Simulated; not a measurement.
# Bands by layer and vacuum level of the (110) face of SrAlSi (18-atom slab), part 3 of 4

How far below the vacuum do the levels of the (110) face of SrAlSi (18-atom slab) lie, and where along the normal do they sit?

DFT, PBEsol, plane-wave PAW, default files, scalar-relativistic.

So far. Step 2 (The crystal that the slab is cut from): The run ends at a pressure of -1.34 GPa.

## 4. Bands by layer (continued)

From the Fermi level. Planar mean, electrostatic potential against z:

z (Å), planar mean, electrostatic potential (eV) and a bar from the least value:
```
      0.0        3.8 ##############################
      0.5        3.8 ##############################
      1.0        3.8 ##############################
      1.5        3.8 ##############################
      2.0        3.8 ##############################
      2.5        3.8 ##############################
      3.0        3.8 ##############################
      3.5        3.8 ##############################
      4.0        3.8 ##############################
      4.5        3.8 ##############################
      5.0        3.8 ##############################
      5.5        3.7 ##############################
      6.0        3.4 #############################
      6.5        2.6 ###########################
      7.0       -0.1 #####################
      7.5       -6.9 #######
      8.0       -9.4 #
      8.5       -3.8 #############
      9.0       -0.5 #####################
      9.5       -4.4 ############
     10.0       -9.8 
     10.5       -6.1 ########
     11.0       -1.0 ###################
     11.5       -2.2 #################
     12.0       -8.7 ##
     12.5       -8.7 ##
     13.0       -2.4 ################
     13.5       -1.5 ##################
     14.0       -7.3 ######
     14.5       -9.8 
     15.0       -3.7 #############
     15.5       -0.6 ####################
     16.0       -4.4 ############
     16.5       -9.7 
     17.0       -6.3 ########
     17.5       -0.7 ####################
     18.0       -2.4 ################
     18.5       -8.4 ###
     19.0       -8.4 ###
     19.5       -1.4 ###################
     20.0        2.2 ##########################
     20.5        3.3 #############################
     21.0        3.6 ##############################
     21.5        3.7 ##############################
     22.0        3.8 ##############################
     22.5        3.8 ##############################
     23.0        3.8 ##############################
     23.5        3.8 ##############################
     24.0        3.8 ##############################
     24.5        3.8 ##############################
     25.0        3.8 ##############################
     25.5        3.8 ##############################
     26.0        3.8 ##############################
```

The intensity has structure finer than the step of the table below, so its rows give means over 1 eV, whole bins alone (the curve runs from -19.9 to 1.38 eV). Peaks (eV: height): Al K-beta -7.6: 28.7, -0.5: 99.7; Al K-beta, E along x -0.5: 163; Al K-beta, E along y -7.5: 44.8, -1.9: 81.9; Al K-beta, E along z -7.7: 40.2, -1.9: 69.2, -0.3: 83.0; Al L2,3 -8.2: 41.6, -5.1: 99.3, -0.3: 37.1.

Shapes are the site's partial DOS without matrix elements, which overweights lines from ligand s bands. The intensity by emission energy less the core level's binding energy, zero at the Fermi level; means over each step; 7 of 10 lines; values in % of the unpolarised maximum:

```tsv
emission energy less the core level's binding energy (eV)	Al K-beta	Al K-beta, E along x	Al K-beta, E along y	Al K-beta, E along z	Al L2,3	Si K-beta	Si K-beta, E along x
-19	0.923	1.09	0.872	0.808	0.231	0.452	0.563
-18	2.75	3.41	2.51	2.33	0.826	1.17	1.57
-17	3.20	3.94	2.90	2.75	1.02	1.33	1.75
-16	1.16	1.30	1.12	1.06	0.324	0.568	0.672
-15	0.649	0.598	0.695	0.652	0.247	0.377	0.380
-14	0.579	0.430	0.675	0.631	0.282	0.363	0.323
-13	0.650	0.391	0.805	0.753	0.378	0.407	0.329
-12	0.848	0.407	1.10	1.03	0.575	0.498	0.368
-11	1.29	0.463	1.75	1.66	1.06	0.661	0.434
-10	2.64	0.569	3.72	3.63	3.46	1.03	0.537
-9	9.24	0.787	13.6	13.3	24.4	2.34	0.704
-8	24.7	1.06	37.9	35.0	38.6	4.41	0.948
-7	21.7	1.42	33.9	29.7	21.8	4.97	1.34
-6	8.72	2.26	12.7	11.2	15.0	10.5	2.10
-5	15.2	4.84	20.5	20.2	75.7	29.9	4.08
-4	23.5	17.3	27.7	25.6	43.7	30.7	13.3
-3	54.9	53.6	58.9	52.2	26.3	51.7	44.8
-2	82.0	105	77.5	63.9	15.9	85.6	118
-1	86.4	142	60.6	56.6	14.7	92.9	143
0	58.3	89.3	31.9	50.8	17.8	33.7	43.9
```

Window up to 3.3 eV. Shell moments, by row:

```tsv
element	shell	occupied states an atom	centre of occupied part (eV)	rms width of occupied part (eV)	centre up to the window's top (eV)	rms width up to the window's top (eV)
Al	3s	1.107	-5.152	2.671	-3.4	3.848
Al	3p	2.399	-3.051	3.242	-1.334	3.468
Sr	5s	0.4205	-4.183	3.328	-0.2645	3.843
Sr	4p	5.895	-17.48	0.3027	-17.48	0.3027
Sr	5p	0.08688	-4.035	2.902	-3.489	3.234
Si	3s	1.343	-6.888	2.204	-5.313	3.961
Si	3p	3.455	-2.477	2.211	-1.651	2.598
Sr	4d*	0.294	-1.383	1.522	1.902	1.488
```

Shapes are the site's partial DOS without matrix elements, which overweights lines from ligand s bands. Emission peaks, by row:

```tsv
line	energy (eV)	height (%)
Al K-beta	-7.65	28.72
Al K-beta	-1.75	88.9
Al K-beta	-0.5	100
Al K-beta, E along x	-1.35	134.6
Al K-beta, E along x	-0.55	163.2
Al K-beta, E along y	-7.6	44.83
Al K-beta, E along y	-1.95	81.91
Al K-beta, E along y	-0.9	62.78
Al K-beta, E along z	-7.7	40.3
Al K-beta, E along z	-4.95	22.03
Al K-beta, E along z	-1.9	69.39
Al K-beta, E along z	-0.35	83.44
Al L2,3	-8.25	41.61
Al L2,3	-5.1	100
Al L2,3	-4.3	59.81
Al L2,3	-3.5	31.27
Al L2,3	-2.75	25.53
Al L2,3	-1.8	17.13
Al L2,3	-0.3	37.41
Si K-beta	-5	32.82
Si K-beta	-1.45	100
Si K-beta, E along x	-1.35	175.1
Si K-beta, E along y	-5.05	48.78
Si K-beta, E along y	-1.9	78.38
Si K-beta, E along y	-0.95	67.39
Si K-beta, E along z	-7.25	7.161
Si K-beta, E along z	-5	45.85
Si K-beta, E along z	-2.75	57.51
Si K-beta, E along z	-1.8	68.97
Si K-beta, E along z	-0.85	85.69
Si L2,3	-7.8	98
Si L2,3	-7.25	100
Si L2,3	-5.05	15.44
Si L2,3	-4.3	15.86
Si L2,3	-3.5	12.86
Si L2,3	-2.85	13.4
Si L2,3	-1.8	7.651
Si L2,3	-0.8	14.64
```

The spectra weight each projected shell by its atomic cross section (Dirac–Hartree–Slater) and angular factor, for linear light with the analyser at 10° from the polarisation. Broadening, on top of any smearing of the DOS itself: a Gaussian of 0.2 eV and a Lorentzian of 0.2 eV plus 0.05 times the binding energy (full widths), Fermi edge at 20 K. Each atom is damped by exp[−depth/(λ cos θ)], θ = 30° from the normal, λ from the universal curve. Curves are cut 10 eV under the photon energy, above any shell that the free atom's threshold puts out of reach, or at the lower edge of the window: 11.2 eV at 21.2 eV, 19.9 eV at 100 eV, 19.9 eV at 1486.7 eV, 19.9 eV at 5950 eV and 19.9 eV at 8047.8 eV. A star in tables and legends marks shells that hold the states left over by the projection (2.0 % of the filled ones), a stand-in for orbitals that the files don't project on. Dipole terms alone, which is rough above 3 keV; no background, satellites or final-state effects.

How the area divides among the shells (%):

```tsv
shell	21.2 eV	100 eV	1486.7 eV	5950 eV	8047.8 eV
Al 3s	14.5	10.5	3.7	3.9	4.1
Al 3p	3.6	14.1	0.6	0.1	0.1
Sr 5s	1.1	0.8	0.6	1.5	1.9
Sr 4p	0.0	19.8	85.8	86.3	85.1
Si 3s	14.8	18.1	6.8	7.7	8.3
Si 3p	25.4	36.3	1.9	0.4	0.3
Sr 4d*	40.0	0.4	0.5	0.1	0.1
```

Regions along c: top from 15.5 to 22.8 Å, middle from 11.2 to 15.4 Å.

States with weight above 0.08 nearest the zero at Y of the zone, within the window kept, -8.0 to 3.6 eV (levels that the program groups as degenerate share a row):

```tsv
E (eV)	weight, total	weight, top	weight, middle
-1.88	2.00	0.62	0.76
-1.45	2.00	0.18	1.63
-1.27	2.00	0.82	0.36
-0.92	2.00	0.90	0.20
-0.61	2.00	0.98	0.04
-0.54	2.00	0.81	0.38
0.19	2.00	0.52	0.96
0.78	2.00	0.70	0.60
1.21	2.00	0.81	0.37
1.71	2.00	0.46	1.08
```

States with weight above 0.08 nearest the zero at S of the zone, within the window kept, -8.0 to 3.6 eV (levels that the program groups as degenerate share a row):

```tsv
E (eV)	weight, total	weight, top	weight, middle
-2.22	2.00	0.48	1.03
-1.80	2.00	0.73	0.53
-1.69	2.00	0.72	0.56
-0.81	2.00	0.91	0.17
-0.63	2.00	0.58	0.84
-0.27	2.00	0.90	0.20
0.14	2.00	0.86	0.29
0.55	2.00	0.62	0.75
1.37	2.00	0.50	1.00
2.09	2.00	0.65	0.70
```

The largest force component on a free atom is 0.015 eV/Å, so the atoms are at rest for these settings too. At the Fermi level the DOS is 8.32 states/eV a cell.

## 5. Density and potential on the grid

The density, the localisation function and the potential are written on the grid, to look at the bonding.

Input file input.yaml:

```yaml
crystal:
  lattice:
    - [4.77949609, 0.0, 0.0]
    - [0.0, 7.3608352582, 0.0]
    - [0.0, 0.0, 26.6244505445]
  atoms:
    - { symbol: Sr, position: [0.0, -0.0275260015, 0.7067629668] }
    - { symbol: Al, position: [0.5, 0.3332725946, 0.7043821411] }
    - { symbol: Si, position: [0.5, 0.6696493009, 0.699216668] }
    - { symbol: Sr, position: [0.0, 0.4950431293, 0.6237397668] }
    - { symbol: Al, position: [0.5, 0.8309494745, 0.6203330269] }
    - { symbol: Si, position: [0.5, 0.1682388092, 0.620684954] }
    - { symbol: Sr, position: [0.0, 0.0, 0.539904863] }
    - { symbol: Al, position: [0.5, 0.333333333, 0.539904863] }
    - { symbol: Si, position: [0.5, 0.666666667, 0.539904863] }
    - { symbol: Sr, position: [0.0, 0.5, 0.460095137] }
    - { symbol: Al, position: [0.5, 0.833333333, 0.460095137] }
    - { symbol: Si, position: [0.5, 0.166666667, 0.460095137] }
    - { symbol: Si, position: [0.5, 0.6682388092, 0.379315046] }
    - { symbol: Sr, position: [0.0, -0.0049568707, 0.3762602332] }
    - { symbol: Al, position: [0.5, 0.3309494745, 0.3796669731] }
    - { symbol: Sr, position: [0.0, 0.4724739985, 0.2932370332] }
    - { symbol: Al, position: [0.5, 0.8332725946, 0.2956178589] }
    - { symbol: Si, position: [0.5, 0.1696493009, 0.300783332] }
kpoints:
  mp_grid: { grid: [8, 6, 1] }
scf:
  occupations: { method: fermi_dirac, width: 0.05 }
  n_extra_bands: 14
hamiltonian:
  xc: pbesol
  pseudopotentials: { kind: paw }
output:
  forces: true
  write_density: true
  write_potential: true
  elf: true
  volumetric_format: npy
```

Run with:

```
$ dft run input.yaml --threads 4 --pin off --max-ram 12288MiB --backend cpu --events-out ev --progress --plain --runs-dir out
```

Numbers of over 12 decimals in the logs are rounded to 6 here.

What it wrote:

```text
[...]
Crystal: 18 atoms, lattice volume = 936.677 Å³
Basis set: ecut = 420 eV, 18239 PW (Γ), exchange–correlation on 64×100×360 points (8 copies of the dense FFT grid, shifted against one another)
Bands: 65, of which v1, the nominal top of the filled ones, is band 51 counted from 1 (50 counted from 0)
Symmetry: 4 space group operations
[...]
k-points: 20 of 48 (time reversal used)
[...]
SCF iter   1: F=—  HF=-27832.464015 eV  |F-HF|=—  |Δ(HF+E_count)|=         —  Δρ=2.51e-3  dr2=1.48e-1  ethr=1.77e-3  ⟨swp⟩=12.1  Hψ=8268  notcnv=0  defer=23
[...]
SCF iter   8: F=-27832.436057 eV  HF=-27832.436057 eV  |F-HF|=1.15e-9  |Δ(HF+E_count)|=   4.09e-8  Δρ=1.09e-6  dr2=2.41e-8  ethr=9.80e-11  ⟨swp⟩=27.4  Hψ=13422  notcnv=0
SCF 1 converged in 8 iterations: F = -27832.436057 eV  dr2 = 2.41e-8
[...]
SCF converged after 8 iterations
Free energy (F): -27832.436057 eV
[...]
Internal energy: -27832.368312 eV  (E = F + TS)
E sigma→0 (E₀):  -27832.402184 eV
Entropy (-TS):   -0.067745 eV (-3.764 meV/atom)
Fermi energy:    1.411768 eV
[...]
--- Forces (eV/Å), atoms counted from 1 ---
  atom   1  Sr     0.00000000     0.00955117     0.01075387
  atom   2  Al    -0.00000000    -0.01201780    -0.00306909
  atom   3  Si     0.00000000    -0.01544287    -0.00953485
  atom   4  Sr     0.00000000    -0.00824897    -0.00575836
  atom   5  Al    -0.00000000    -0.00061907    -0.00714086
  atom   6  Si     0.00000000     0.00988074     0.00517165
  atom   7  Sr     0.00000000     0.02821851     0.09645841
  atom   8  Al     0.00000000    -0.13822553     0.14386576
  atom   9  Si     0.00000000     0.12690661    -0.08290028
  atom  10  Sr     0.00000000     0.02821851    -0.09645841
  atom  11  Al     0.00000000    -0.13822553    -0.14386576
  atom  12  Si     0.00000000     0.12690661     0.08290028
  atom  13  Si     0.00000000     0.00988074    -0.00517165
  atom  14  Sr     0.00000000    -0.00824897     0.00575836
  atom  15  Al    -0.00000000    -0.00061907     0.00714086
  atom  16  Sr     0.00000000     0.00955117    -0.01075387
  atom  17  Al    -0.00000000    -0.01201780     0.00306909
  atom  18  Si     0.00000000    -0.01544287     0.00953485
  max |Σ_I F_I| component: 5.57e-6 eV/Å
--- Band table (eV; the first three rows and the last of 20) ---
  k-point 0: bands = [... 47 lower, 0.8394, 0.9478, 1.3667, 1.4972, 1.9937, 2.0198, 2.1419, 2.4394, ... 10 higher]
  k-point 1: bands = [... 47 lower, 0.9076, 0.9971, 1.3349, 1.5503, 1.9382, 2.1794, 2.3223, 2.4303, ... 10 higher]
  k-point 2: bands = [... 47 lower, 0.8364, 0.8926, 1.1964, 1.6157, 1.8121, 1.9518, 2.3247, 2.6384, ... 10 higher]
  k-point 19: bands = [... 47 lower, 0.6031, 0.7798, 0.7798, 1.1384, 1.1384, 1.5507, 1.5507, 1.9634, ... 10 higher]
```

Elapsed: 41 s, on 4 threads of Arm Neoverse V2, shared host; peak memory 2 GiB.

Electrostatic potential energy in the cb plane at fractional x = 0.500, with atoms of Al and Si within 0.2 Å of it. With pseudopotentials it is smooth inside the atoms' cores, unlike the true potential.

Ten even steps from '0' (-53 eV) to '9' (6 eV), each cell a mean:
```
99999999877789999999887789999999877889999999
99999998766678999999766678999998766679999999
99999998678768999998668768999998678768999999
99999998678768988888678768888888678768888899
99999998766678864578766678754578766678744689
99999999877788610048877788510158877788400269
99999999999998500038999998400048999998300059
99999999999999720158999998610168999998510379
99999999999999875689999999865689999999865789
99999999999999988899999999988899999999988899
99999999999999887789999999877789999999887789
99999999999999766678999998766678999999766678
99999999999998668768999998678768999998678768
99999999998888678767888888678768888898678768
99999999864468766668854578766678754578766678
99999999720037877788610058877788500158877789
99999999610027999998500038999998400048999999
99999999730148999998620158999998610268999999
99999999875679999999865689999999865689999999
99999999988899999999988899999999988899999999
```
Columns run along c (16.0 Å, from fractional 0.16 to 0.76 of the cell; values clipped at the 3rd and 97th percentile), rows up along b (7.4 Å). Atoms in or near the plane, at fractional coordinates: Al at (0.70, 0.33), Si at (0.70, 0.67), Al at (0.62, 0.83), Si at (0.62, 0.17), Al at (0.54, 0.33), Si at (0.54, 0.67), Al at (0.46, 0.83), Si at (0.46, 0.17), Si at (0.38, 0.67), Al at (0.38, 0.33), Al at (0.30, 0.83), Si at (0.30, 0.17).

ELF in the cb plane at fractional x = 0.500, with atoms of Al and Si within 0.2 Å of it. It is the smooth field of the valence electrons, not physical close to the nuclei.

Ten even steps from '0' (0.00) to '9' (0.96), each cell a mean:
```
00000000000000001246788864311124788753111135
00000000000000013566533454332234322343322344
00000000000001246787222145555565111046555565
00000000000002468999422167877787311168767787
00000000000013578999831488865788611489866898
00000000000013579999986788743588854688633688
00000000000012468999986677534377654677434477
00000000000001246788764356544566532456544565
00000000000000112344432235788875311246788764
00000000000000001111110125789874210136899863
00000000000000001122211124688864211135788752
00000000000000012345543334433344322234332343
00000000000000124678876555201046555565111146
00000000000000136789987777311168876787211278
00000000000000246899986688720489865799611589
00000000000000135799864478854689743588744788
00000000000000024688754257754577534477644677
00000000000000012468754466543356544466433466
00000000000000001257888776421136788775211256
00000000000000000136899875310125899864101246
```
Columns run along c (16.0 Å, from fractional 0.00 to 0.60 of the cell), rows up along b (7.4 Å). Atoms in or near the plane, at fractional coordinates: Al at (0.54, 0.33), Si at (0.54, 0.67), Al at (0.46, 0.83), Si at (0.46, 0.17), Si at (0.38, 0.67), Al at (0.38, 0.33), Al at (0.30, 0.83), Si at (0.30, 0.17).

Valence density in the cb plane at fractional x = 0.500, with atoms of Al and Si within 0.2 Å of it. It is the smooth field of the valence electrons, not physical close to the nuclei.

Values in e/Å³, 11 rows by 16 columns, each cell a mean:
```
0.00 0.00 0.00 0.00 0.00 0.00 0.05 0.20 0.24 0.11 0.07 0.16 0.25 0.14 0.06 0.12
0.00 0.00 0.00 0.00 0.00 0.01 0.07 0.12 0.13 0.20 0.19 0.19 0.08 0.21 0.18 0.21
0.00 0.00 0.00 0.00 0.00 0.01 0.07 0.17 0.20 0.37 0.35 0.33 0.15 0.36 0.35 0.38
0.00 0.00 0.00 0.00 0.00 0.01 0.04 0.13 0.18 0.32 0.20 0.29 0.16 0.33 0.17 0.34
0.00 0.00 0.00 0.00 0.00 0.00 0.02 0.05 0.08 0.28 0.37 0.18 0.07 0.21 0.38 0.25
0.00 0.00 0.00 0.00 0.00 0.00 0.01 0.03 0.06 0.20 0.33 0.12 0.05 0.15 0.35 0.17
0.00 0.00 0.00 0.00 0.00 0.00 0.02 0.08 0.12 0.17 0.15 0.15 0.10 0.16 0.14 0.16
0.00 0.00 0.00 0.00 0.00 0.00 0.05 0.23 0.31 0.24 0.11 0.30 0.30 0.29 0.09 0.26
0.00 0.00 0.00 0.00 0.00 0.01 0.07 0.31 0.29 0.32 0.20 0.40 0.26 0.38 0.19 0.34
0.00 0.00 0.00 0.00 0.00 0.00 0.07 0.29 0.28 0.21 0.12 0.29 0.24 0.27 0.11 0.23
0.00 0.00 0.00 0.00 0.00 0.00 0.05 0.28 0.36 0.12 0.06 0.20 0.41 0.17 0.05 0.14
```
Columns run along c (16.0 Å, from fractional 0.00 to 0.60 of the cell), rows up along b (7.4 Å). Atoms in or near the plane, at fractional coordinates: Al at (0.54, 0.33), Si at (0.54, 0.67), Al at (0.46, 0.83), Si at (0.46, 0.17), Si at (0.38, 0.67), Al at (0.38, 0.33), Al at (0.30, 0.83), Si at (0.30, 0.17).

(Continued in part 4 of 4.)

[Logs are printed without paths, hosts, clocks, repeated set-up lines and the standing remarks that a program may print on its own settings, such as how far it seeks lower states.]

[Hosts, paths, dates, database ids (printed as entryN), source tags and the programs' standing remarks are cut or masked in the printed files.]

[Maps of the electrostatic potential energy from the program leave out the sawtooth potential of an applied field or a dipole correction, so their vacuum need not be flat; work functions include it.]
